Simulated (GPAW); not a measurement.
# LiBr: optical spectrum from first principles

Aim: the dielectric function of LiBr, and the optical constants that follow from it.

Method: DFT, LDA, plane-wave PAW (GPAW data sets), scalar-relativistic, RPA, optical limit, in GPAW 26.7.0.

### 1. The structure

It takes space group Fm-3m (No. 225, cubic). Conventional cell: a = 5.501 Å, b = 5.501 Å, c = 5.501 Å, α = 90.00°, β = 90.00°, γ = 90.00°. Nearest to Br lie 6 Li at 2.75 Å. Li has 6 Br at 2.75 Å nearest. Farther neighbours and most contacts between anions are not listed.

### 2. Ground state

First the ground state: is it a metal or has it a gap?

This step: DFT, LDA, plane-wave PAW (GPAW data sets), scalar-relativistic, ground state (GPAW 26.7.0).

gs.py reads:

```python
from ase import Atoms
from ase.dft.bandgap import bandgap
from gpaw import GPAW, PW, FermiDirac

atoms = Atoms(['Br', 'Li'],
              cell=[[0.000000000000, 2.750650000000, 2.750650000000],
                    [2.750650000000, 0.000000000000, 2.750650000000],
                    [2.750650000000, 2.750650000000, 0.000000000000]],
              scaled_positions=[[0.500000000000, 0.500000000000, 0.500000000000],
                                [0.000000000000, 0.000000000000, 0.000000000000]],
              pbc=[True, True, True])
atoms.calc = GPAW(mode=PW(450), xc='LDA', kpts={'size': (7, 7, 7), 'gamma': True},
                  occupations=FermiDirac(0.05), maxiter=150, txt='gs.txt')
print('energy (eV)', atoms.get_potential_energy())
print('Fermi level (eV)', atoms.calc.get_fermi_level())
print('valence electrons', atoms.calc.get_number_of_electrons())
print('gap (eV)', bandgap(atoms.calc, output=None)[0])
print('direct gap (eV)', bandgap(atoms.calc, direct=True, output=None)[0])
atoms.calc.write('gs.gpw')
```

On the command line:

```
$ OMP_NUM_THREADS=1 python gs.py
```

Numbers of over 12 decimals in the logs are rounded to 6 here.

What it wrote:

```text
__  _  _
 | _ |_)|_||  |
 |__||  | ||/\| - 26.7.0

Versions:
  Python: 3.12.14
  ASE:    3.29.0
  Numpy:  2.5.5
  Scipy:  1.18.1
  Libxc:  7.0.0

Input parameters:
  mode=PW(ecut=450.000000),
  kpts=MonkhorstPack(size=(7, 7, 7), gamma=True),
  maxiter=150,
  occupations=Occupations(name='fermi-dirac', width=0.05, fixmagmom=False),
  xc=XC(name='LDA')

Diagonalizing LCAO Hamiltonian
Converting LCAO to pw mode

                Br

       Li

Atoms  # Å, Bohr magnetons
|   | symbol |        x |        y |        z |    initial magnetic moments |
| 0 |     Br | 2.750650 | 2.750650 | 2.750650 | ( 0.0000,  0.0000,  0.0000) |
| 1 |     Li | 0.000000 | 0.000000 | 0.000000 | ( 0.0000,  0.0000,  0.0000) |

Unit cell  # Å
| periodic |        x |        y |        z |  lengths |    angles |
|      yes | 0.000000 | 2.750650 | 2.750650 | 3.890007 | 60.000000 |
|      yes | 2.750650 | 0.000000 | 2.750650 | 3.890007 | 60.000000 |
|      yes | 2.750650 | 2.750650 | 0.000000 | 3.890007 | 60.000000 |

Number of symmetries: 48
Symmetry operations  # r_c * U_cc + t_c -> r_c
|    | kind |            matrix            |
|  0 |  σ   |  1, 0, 0,  1, 0,-1,  1,-1, 0 |
|  1 |  C2  |  1, 0, 0,  1,-1, 0,  1, 0,-1 |
|  2 |  E   |  1, 0, 0,  0, 1, 0,  0, 0, 1 |
|  3 |  σ   |  1, 0, 0,  0, 0, 1,  0, 1, 0 |
|  4 |  C4  |  1, 0,-1,  1, 0, 0,  1,-1, 0 |
|  5 |  S6  |  1, 0,-1,  1,-1, 0,  1, 0, 0 |
|  6 |  σ   |  1, 0,-1,  0, 1,-1,  0, 0,-1 |
|  7 |  C3  |  1, 0,-1,  0, 0,-1,  0, 1,-1 |
|  8 |  S6  |  1,-1, 0,  1, 0, 0,  1, 0,-1 |
|  9 |  C4  |  1,-1, 0,  1, 0,-1,  1, 0, 0 |
| 10 |  C3  |  1,-1, 0,  0,-1, 1,  0,-1, 0 |
| 11 |  σ   |  1,-1, 0,  0,-1, 0,  0,-1, 1 |
| 12 |  σ   |  0, 1, 0,  1, 0, 0,  0, 0, 1 |
| 13 |  C4  |  0, 1, 0,  0, 1,-1, -1, 1, 0 |
| 14 |  C3  |  0, 1, 0,  0, 0, 1,  1, 0, 0 |
| 15 |  S6  |  0, 1, 0, -1, 1, 0,  0, 1,-1 |
| 16 |  C2  |  0, 1,-1,  1, 0,-1,  0, 0,-1 |
| 17 |  σ   |  0, 1,-1,  0, 1, 0, -1, 1, 0 |
| 18 |  S4  |  0, 1,-1,  0, 0,-1,  1, 0,-1 |
| 19 |  C4  |  0, 1,-1, -1, 1, 0,  0, 1, 0 |
| 20 |  C3  |  0, 0, 1,  1, 0, 0,  0, 1, 0 |
| 21 |  σ   |  0, 0, 1,  0, 1, 0,  1, 0, 0 |
| 22 |  S6  |  0, 0, 1,  0,-1, 1, -1, 0, 1 |
| 23 |  C4  |  0, 0, 1, -1, 0, 1,  0,-1, 1 |
| 24 |  S4  |  0, 0,-1,  1, 0,-1,  0, 1,-1 |
| 25 |  C3  |  0, 0,-1,  0, 1,-1,  1, 0,-1 |
| 26 |  C2  |  0, 0,-1,  0,-1, 0, -1, 0, 0 |
| 27 |  S6  |  0, 0,-1, -1, 0, 0,  0,-1, 0 |
| 28 |  S4  |  0,-1, 1,  1,-1, 0,  0,-1, 0 |
| 29 |  C4  |  0,-1, 1,  0, 0, 1, -1, 0, 1 |
| 30 |  C2  |  0,-1, 1,  0,-1, 0,  1,-1, 0 |
| 31 |  σ   |  0,-1, 1, -1, 0, 1,  0, 0, 1 |
| 32 |  C3  |  0,-1, 0,  1,-1, 0,  0,-1, 1 |
| 33 |  S6  |  0,-1, 0,  0, 0,-1, -1, 0, 0 |
| 34 |  S4  |  0,-1, 0,  0,-1, 1,  1,-1, 0 |
| 35 |  C2  |  0,-1, 0, -1, 0, 0,  0, 0,-1 |
| 36 |  C2  | -1, 1, 0,  0, 1, 0,  0, 1,-1 |
| 37 |  S6  | -1, 1, 0,  0, 1,-1,  0, 1, 0 |
| 38 |  S4  | -1, 1, 0, -1, 0, 1, -1, 0, 0 |
| 39 |  C3  | -1, 1, 0, -1, 0, 0, -1, 0, 1 |
| 40 |  S6  | -1, 0, 1,  0, 0, 1,  0,-1, 1 |
| 41 |  C2  | -1, 0, 1,  0,-1, 1,  0, 0, 1 |
| 42 |  C3  | -1, 0, 1, -1, 1, 0, -1, 0, 0 |
| 43 |  S4  | -1, 0, 1, -1, 0, 0, -1, 1, 0 |
| 44 |  C2  | -1, 0, 0,  0, 0,-1,  0,-1, 0 |
| 45 |  i   | -1, 0, 0,  0,-1, 0,  0, 0,-1 |
| 46 |  σ   | -1, 0, 0, -1, 1, 0, -1, 0, 1 |
| 47 |  C2  | -1, 0, 0, -1, 0, 1, -1, 1, 0 |

BZ-sampling:
  Number of BZ points: 343
  Number of IBZ points: 20

  Monkhorst-Pack size: [7, 7, 7]
  Monkhorst-Pack shift: [0, 0, 0]

K-points  # in reciprocal-cell coordinates
|     |                                coordinates |     weight |
|   0 | (  0.00000000,   0.00000000,   0.00000000) | 0.00291545 |
|   1 | (  0.14285714,   0.14285714,   0.00000000) | 0.01749271 |
|   2 | (  0.14285714,   0.14285714,   0.14285714) | 0.02332362 |
|   3 | (  0.28571429,   0.14285714,   0.14285714) | 0.03498542 |
|   4 | (  0.28571429,   0.28571429,   0.00000000) | 0.01749271 |
|   5 | (  0.28571429,   0.28571429,   0.14285714) | 0.06997085 |
|   6 | (  0.28571429,   0.28571429,   0.28571429) | 0.02332362 |
|   7 | (  0.42857143,  -0.28571429,  -0.28571429) | 0.03498542 |
|   8 | (  0.42857143,   0.28571429,  -0.42857143) | 0.13994169 |
|   9 | (  0.42857143,   0.28571429,  -0.28571429) | 0.06997085 |
| ... |                                            |            |
|  19 | (  0.42857143,   0.42857143,   0.42857143) | 0.02332362 |

Plane wave coefficients: 914
Cutoff: 450.000000 eV

Spin-components: 1 (collinear spins)
Bands:           8
Projectors:      8
Spin-degeneracy: 2
Datatype:        complex128

Parallelization:
  kpt:    1
  domain: 1
  band:   1

Density:
  Valence electrons: 8.0
  Components: 1
  Grid points: [20 20 20]
  Charge: 0.0  # |e|

Potential:
  Grid points: [20 20 20]

species:
  Br:
    name:    Bromine
    id:
    Z:       35.0
    valence: 7
    core:    28
    charge:  0.0  # [|e|]
    compensation charges:
      type: gauss
      rc: 0.35  # [Å]
      lmax: 2
    cutoffs:
      filter: 1.98  # [Å]
      core: 2.38  # [Å]
    projectors
    | kind |    occ | energy [eV] | rcut [Å] |
    |   4s |  2.000 |     -20.306 |    1.111 |
    |   4p |  5.000 |      -8.003 |    1.111 |
    |    s |        |       6.906 |    1.111 |
    |    p |        |      19.208 |    1.111 |
    |    d |        |       0.000 |    1.111 |

    Using partial waves for Br as LCAO basis

  Li:
    name:    Lithium
    id:
    Z:       3.0
    valence: 1
    core:    2
    charge:  0.0  # [|e|]
    compensation charges:
      type: gauss
      rc: 0.33  # [Å]
      lmax: 2
    cutoffs:
      filter: 1.91  # [Å]
      core: 2.55  # [Å]
    projectors
    | kind |    occ | energy [eV] | rcut [Å] |
    |   2s |  1.000 |      -2.874 |    1.058 |
    |   2p |  0.000 |      -1.126 |    1.058 |
    |    s |        |      24.338 |    1.058 |

    Using partial waves for Li as LCAO basis

Reference energy: -71012.153184  # eV

eigensolver:
  PPCG
  Converge bands: occupied
  niter=2

density mixing:
  MSR1-Mixer
  Pratt-step length: 0.05
  Maximum mixing coefficient: 0.75
  Old densities: 10
  SVD Regularization: 0.005
  Good broyden scale: 1.0
  Trust region scale: 1.0
  Backstep threshold: 4.0
  History deletion threshold: 6.0
  Fourier metric: weight=20.0, sigma=0.015

occupation numbers:
  Fermi-Dirac:
    width: 0.0500  # eV

poisson solver:
  ecut: 3600.000000  # eV

xc functional:
  name: None

convergence criteria:
- Maximum [total energy] change in last 3 cyles: 0.0005 eV / valence electron
- Maximum integral of absolute [dens]ity change: 0.0001 electrons / valence electron
- Maximum integral of absolute [eigenst]ate change: 4e-08 eV^2 / valence electron
maximum number of iterations: 150

SCF iterations
|iter     |      energy | eigst |  dens |
|iter:   1||   -7.298582 | -1.16 |       |
|iter:   2||   -7.298587 | -3.44 | -1.37 |
|iter:   3||   -7.298111c| -3.81 | -1.39 |
|iter:   4||   -7.298470c| -5.10 | -1.95 |
|iter:   5||   -7.298482c| -6.46 | -2.86 |
|iter:   6||   -7.298483c| -7.49c| -3.28 |
|iter:   7||   -7.298483c| -8.17c| -4.73c|

Converged in 7 steps
SCF loop duration: 1.550 s (0.221 s/step)
Energy contributions relative to reference atoms: (reference = -71012.153184)

Energy contributions:
  Kinetic:           7.813316
  Coulomb:          -8.231413
  Zero:             -0.031880
  External:          0.000000
  Xc:               -6.848506
  Entropy:          -0.000000
  Spinorbit:         0.000000
  ----------------------------
  Free energy:      -7.298483
  Extrapolated:     -7.298483

dipole moment: (-3.189780, -3.189780, -3.189780)  # |e|*Ang

Fermi level: 2.834
Eigenvalues  # (at kpt = [0.000, 0.000, 0.000])
| band index |      eig [eV] | occ [0-2] |
|          0 |       -12.893 |     2.000 |
|          1 |         0.596 |     2.000 |
|          2 |         0.596 |     2.000 |
|          3 |         0.596 |     2.000 |
|          4 |         5.244 |     0.000 |
|          5 |        12.596 |     0.000 |
|          6 |        12.596 |     0.000 |
|          7 |        12.596 |     0.000 |

Gap: 4.648 eV
Transition (v -> c):
  (s=0, k=0, n=3, [0.00, 0.00, 0.00]) -> (s=0, k=0, n=4, [0.00, 0.00, 0.00])
No difference between direct/indirect transitions

--- standard output ---
energy (eV) -7.298483
Fermi level (eV) 2.834382
valence electrons 8.0
gap (eV) 4.648223
direct gap (eV) 4.648223
```

Run time: 2.9 s. Hardware: 1 thread of Arm Neoverse V1, shared host; peak memory 0.12 GiB.

Read-outs, printed or worked out from the files:

| Item | Value |
| --- | --- |
| energy | -7.298 eV |
| Fermi energy | 2.834 eV |
| gap on the k-mesh | 4.648 eV |
| direct gap on the mesh | 4.648 eV |
| electrons | 8 |

There is a gap, 4.65 eV on this mesh (points off the mesh can give less), so no carriers' term is needed.

### 3. Bands for the response

At the fixed density, many empty bands are solved on the mesh of the response, since the spectrum sums over them.

This step: DFT, LDA, plane-wave PAW (GPAW data sets), scalar-relativistic, bands at fixed density (GPAW 26.7.0).

nscf.py reads:

```python
from ase.dft.bandgap import bandgap
from gpaw import GPAW, FermiDirac

calc = GPAW('gs.gpw').fixed_density(kpts={'size': (16, 16, 16), 'gamma': True}, nbands=32, convergence={'bands': 26},
                                    occupations=FermiDirac(0.001), txt='nscf.txt')
print('gap (eV)', bandgap(calc, output=None)[0])
print('direct gap (eV)', bandgap(calc, direct=True, output=None)[0])
print('top band over the Fermi level (eV)', min(calc.get_eigenvalues(kpt=k)[25] for k in range(len(calc.get_ibz_k_points()))) - calc.get_fermi_level())
calc.write('full.gpw', mode='all')
```

On the command line:

```
$ OMP_NUM_THREADS=1 python nscf.py
```

What it wrote:

```text
Diagonalizing LCAO Hamiltonian
Converting LCAO to pw mode
convergence criteria:
- Maximum integral of absolute [eigenst]ate change: 4e-08 eV^2 / valence electron
maximum number of iterations: 150

SCF iterations
|iter     |      energy | eigst |  dens |
|iter:   1||             | +3.45 |       |
|iter:   2||             | +1.76 |       |
|iter:   3||             | -0.58 |       |
|iter:   4||             | -2.03 |       |
|iter:   5||             | -3.55 |       |
|iter:   6||             | -4.73 |       |
|iter:   7||             | -6.20 |       |
|iter:   8||             | -7.16 |       |
|iter:   9||             | -7.72c|       |
SCF steps: 9
  __  _  _
 | _ |_)|_||  |
 |__||  | ||/\| - 26.7.0

Versions:
  Python: 3.12.14
  ASE:    3.29.0
  Numpy:  2.5.5
  Scipy:  1.18.1
  Libxc:  7.0.0

Input parameters:
  mode=PW(ecut=450.000000),
  convergence={'bands': 26},
  gpts=array([20, 20, 20]),
  kpts=MonkhorstPack(size=(16, 16, 16), gamma=True),
  maxiter=150,
  nbands=32,
  occupations=Occupations(name='fermi-dirac', width=0.001, fixmagmom=False),
  parallel={},
  xc=XC(name='LDA')

--- standard output ---
gap (eV) 4.641924
direct gap (eV) 4.648223
top band over the Fermi level (eV) 29.819348
```

The job ended after 55 s (1 thread; peak memory 0.22 GiB).

This step gave:

| Item | Value |
| --- | --- |
| gap on the k-mesh | 4.642 eV |

### 4. Dielectric function, RPA

Local fields let the induced charge screen the field inside the cell, which as a rule lowers ε, most along directions where the density is uneven.

This step: DFT, LDA, plane-wave PAW (GPAW data sets), scalar-relativistic, RPA, optical limit (GPAW 26.7.0).

df.py reads:

```python
from gpaw.response.df import DielectricFunction

df = DielectricFunction('full.gpw', frequencies={'type': 'nonlinear', 'domega0': 0.03, 'omega2': 8},
                        ecut=50,
                        eta=0.1,
                        nbands=26,
                        txt='df.txt')
for direction in ['x']:
    df.get_dielectric_function(xc='RPA', direction=direction, filename=f'df_{direction}.csv')
```

On the command line:

```
$ OMP_NUM_THREADS=1 python df.py
```

What it wrote:

```text
Using integrator: PointIntegrator
NonLinearFrequencyDescriptor(from 0.000 to 51.018 eV, 468 points)
Nonperiodic BCs:  [False False False]
Using integrator: PointIntegrator
NonLinearFrequencyDescriptor(from 0.000 to 51.018 eV, 468 points)
Nonperiodic BCs:  [False False False]

Calculating chi0 body with:
    Ground state adapter containing:
    Number of spins: 1
    Number of kpoints: 4096
    Number of irreducible kpoints: 145
    Number of completely occupied states: 4
    Number of partially occupied states: 4

    Linear response parametrization:
    q_c: [0.0, 0.0, 0.0]
    Number of frequency points: 468
    Planewave cutoff: 50.0
    Number of bands: 26
    Number of planewaves: 27
    Broadening (eta): 0.1

Integrating chi0 body.

Symmetries of q_c:
    Direct symmetries (Uq -> q): 48
    Indirect symmetries (TUq -> q): 0
In total 48 allowed symmetries.

145 groups of equivalent kpoints. 96.4599609375% reduction.

Integral kind: spectral function

Calculating chi0 optical extensions with:
    Ground state adapter containing:
    Number of spins: 1
    Number of kpoints: 4096
    Number of irreducible kpoints: 145
    Number of completely occupied states: 4
    Number of partially occupied states: 4

    Linear response parametrization:
    Number of frequency points: 468
    Planewave cutoff: 50.0
    Number of bands: 26
    Number of planewaves: 27
    Broadening (eta): 0.1
Integrating chi0 head and wings.

Symmetries of q_c:
    Direct symmetries (Uq -> q): 48
    Indirect symmetries (TUq -> q): 0
In total 48 allowed symmetries.

145 groups of equivalent kpoints. 96.4599609375% reduction.

Integral kind: spectral function wings
```

Elapsed: 7.8 s, on 1 thread; peak memory 0.19 GiB.

This step gave:

| Item | Value |
| --- | --- |
| electronic dielectric constant ε∞, mean over x, y and z (by symmetry where fewer were run) | 3.269 |
| main peak of Im epsilon, first axis | 7.486 eV |

The Im ε, E ∥ x has structure finer than the step of the table below, so its rows give means over 1 eV, whole bins alone (the curve runs from 0 to 19.9 eV). Peaks (eV: height): 6.3: 4.53, 6.8: 4.98, 7.5: 6.84, 8.9: 4.12.

Values under the direct gap are tails of Lorentzian lines. Table of Im ε, E ∥ x by photon energy; means over each step:

photon energy (eV), Im ε, E ∥ x and a bar:
```
        1       0.01 
        2       0.02 
        3       0.03 
        4       0.08 
        5       0.69 #####
        6       3.42 #######################
        7       4.50 ##############################
        8       3.72 #########################
        9       3.83 ##########################
       10       3.40 #######################
       11       3.14 #####################
       12       2.24 ###############
       13       1.03 #######
       14       0.72 #####
       15       0.59 ####
       16       0.54 ####
       17       0.51 ###
       18       0.47 ###
       19       0.52 ###
```

The Re ε, E ∥ x by photon energy:

photon energy (eV), Re ε, E ∥ x and a bar from the least value:
```
      0.0       3.27 ##################
      0.5       3.28 ##################
      1.0       3.31 ##################
      1.5       3.35 ##################
      2.0       3.42 ###################
      2.5       3.52 ###################
      3.0       3.66 ####################
      3.5       3.86 ####################
      4.0       4.15 ######################
      4.5       4.66 ########################
      5.0       5.25 ##########################
      5.5       6.23 ##############################
      6.0       5.33 ##########################
      6.5       4.24 ######################
      7.0       3.45 ###################
      7.5       1.90 #############
      8.0       1.20 ##########
      8.5       2.19 ##############
      9.0       1.13 #########
      9.5       1.13 #########
     10.0       0.24 ######
     10.5       0.45 #######
     11.0      -0.18 ####
     11.5      -0.66 ##
     12.0      -1.19 
     12.5      -1.10 
     13.0      -0.64 ##
     13.5      -0.40 ###
     14.0      -0.12 ####
     14.5      -0.07 #####
     15.0       0.12 #####
     15.5       0.21 ######
     16.0       0.25 ######
     16.5       0.36 ######
     17.0       0.39 ######
     17.5       0.41 ######
     18.0       0.51 #######
     18.5       0.51 #######
     19.0       0.58 #######
     19.5       0.61 #######
```

The loss function −Im 1/ε at q → 0, E ∥ x has structure finer than the step of the table below, so its rows give means over 1 eV, whole bins alone (the curve runs from 0 to 19.9 eV). Peaks (eV: height): 14.9: 1.71, 15.9: 1.69.

Values under the direct gap are tails of Lorentzian lines. Table of loss function −Im 1/ε at q → 0, E ∥ x by energy loss; means over each step:

```csv
energy loss (eV),"loss function −Im 1/ε at q → 0, E ∥ x"
1,6.8e-4
2,0.00145
3,0.00248
4,0.00453
5,0.0226
6,0.0860
7,0.125
8,0.231
9,0.231
10,0.288
11,0.314
12,0.375
13,0.704
14,1.32
15,1.59
16,1.49
17,1.26
18,1.00
19,0.851
```

The Im ε, E ∥ x has structure finer than the step of the table below, so its rows give means over 1 eV, whole bins alone (the curve runs from 0 to 19.9 eV). Peaks (eV: height): without local fields 6.3: 5.30, 6.8: 6.20, 7.4: 9.64, 8.6: 7.66; with local fields 6.3: 4.53, 6.8: 4.98, 7.5: 6.84, 8.9: 4.12.

Values under the direct gap are tails of Lorentzian lines. Im ε, E ∥ x against photon energy; means over each step:

| photon energy (eV) | without local fields | with local fields |
| --- | --- | --- |
| 1 | 0.00969 | 0.00748 |
| 2 | 0.0221 | 0.0172 |
| 3 | 0.0431 | 0.0338 |
| 4 | 0.100 | 0.0819 |
| 5 | 0.771 | 0.690 |
| 6 | 3.99 | 3.42 |
| 7 | 6.16 | 4.50 |
| 8 | 5.87 | 3.72 |
| 9 | 6.83 | 3.83 |
| 10 | 4.57 | 3.40 |
| 11 | 2.74 | 3.14 |
| 12 | 1.52 | 2.24 |
| 13 | 0.835 | 1.03 |
| 14 | 0.724 | 0.718 |
| 15 | 0.675 | 0.592 |
| 16 | 0.644 | 0.543 |
| 17 | 0.633 | 0.512 |
| 18 | 0.622 | 0.470 |
| 19 | 0.622 | 0.518 |

The reflectivity at normal incidence, E ∥ x has structure finer than the step of the table below, so its rows give means over 0.5 eV, whole bins alone (the curve runs from 0 to 19.9 eV). Peaks (eV: height): 5.87: 22.4, 6.76: 23.7, 7.55: 32.2, 9.75: 24.8, 12.67: 41.6.

The reflectivity at normal incidence, E ∥ x by photon energy; means over each step:

```csv
photon energy (eV),"reflectivity at normal incidence, E ∥ x (%)"
0.5,8.32
1.0,8.43
1.5,8.62
2.0,8.90
2.5,9.30
3.0,9.85
3.5,10.6
4.0,11.7
4.5,13.5
5.0,15.8
5.5,19.2
6.0,22.1
6.5,20.4
7.0,20.6
7.5,27.8
8.0,17.8
8.5,19.0
9.0,21.9
9.5,22.2
10.0,22.5
10.5,22.8
11.0,26.9
11.5,28.1
12.0,34.3
12.5,39.5
13.0,35.7
13.5,30.6
14.0,22.6
14.5,19.8
15.0,14.3
15.5,11.3
16.0,10.4
16.5,7.47
17.0,6.94
17.5,5.90
18.0,4.46
18.5,4.10
19.0,3.80
19.5,4.22
```

From ε follow the optical constants at some laser and lamp lines:

```
wavelength (nm)     n      k  R (%)     1/α
           1550  1.81  0.002    8.4   77 µm
            800  1.83  0.003    8.6   19 µm
            633  1.85  0.004    8.9   11 µm
            450  1.89  0.007    9.6  4.9 µm
            405  1.92  0.009    9.9  3.6 µm
            308  2.04  0.019   11.8  1.3 µm
            248  2.30  0.150   15.6  132 nm
```

Below the direct gap, k and the depth come from the tails of the Lorentzian lines, not from transitions.

Rows near the edge hang on the gap, which this functional as a rule makes too small, and phonon-assisted absorption is left out.

### 5. Outcome

- electronic dielectric constant ε∞, mean over x, y and z (by symmetry where fewer were run) (RPA): 3.27
- main peak of Im epsilon, first axis: 7.49 eV

In words: At this level (LDA, RPA) LiBr has ε∞ = 3.27 and n = 1.81 at 1550 nm, and Im ε peaks at 7.5 eV. On the mesh the gap is 4.64 eV and the least direct gap 4.65 eV. Local fields change the static value along x from 3.85 to 3.27 (-15 %). Distinct maxima of Im ε, read by a parabola through the highest points, lie at 6.27 eV (4.5), 6.76 eV (5.0), 7.49 eV (6.9) and 8.86 eV (4.1). Excitons and phonon-assisted transitions are missing; LDA gaps are as a rule too small, which pulls the onset down and ε∞ up. The sum runs over mesh points, so small or evenly spaced maxima can still be ripples of the mesh.

[Machine, clock and banner lines and Python warnings are left out of the logs.]

[Logs are printed without paths, hosts, clocks, repeated set-up lines and the standing remarks that a program may print on its own settings, such as how far it seeks lower states.]

[Hosts, paths, dates, database ids (printed as entryN), source tags and the programs' standing remarks are cut or masked in the printed files.]
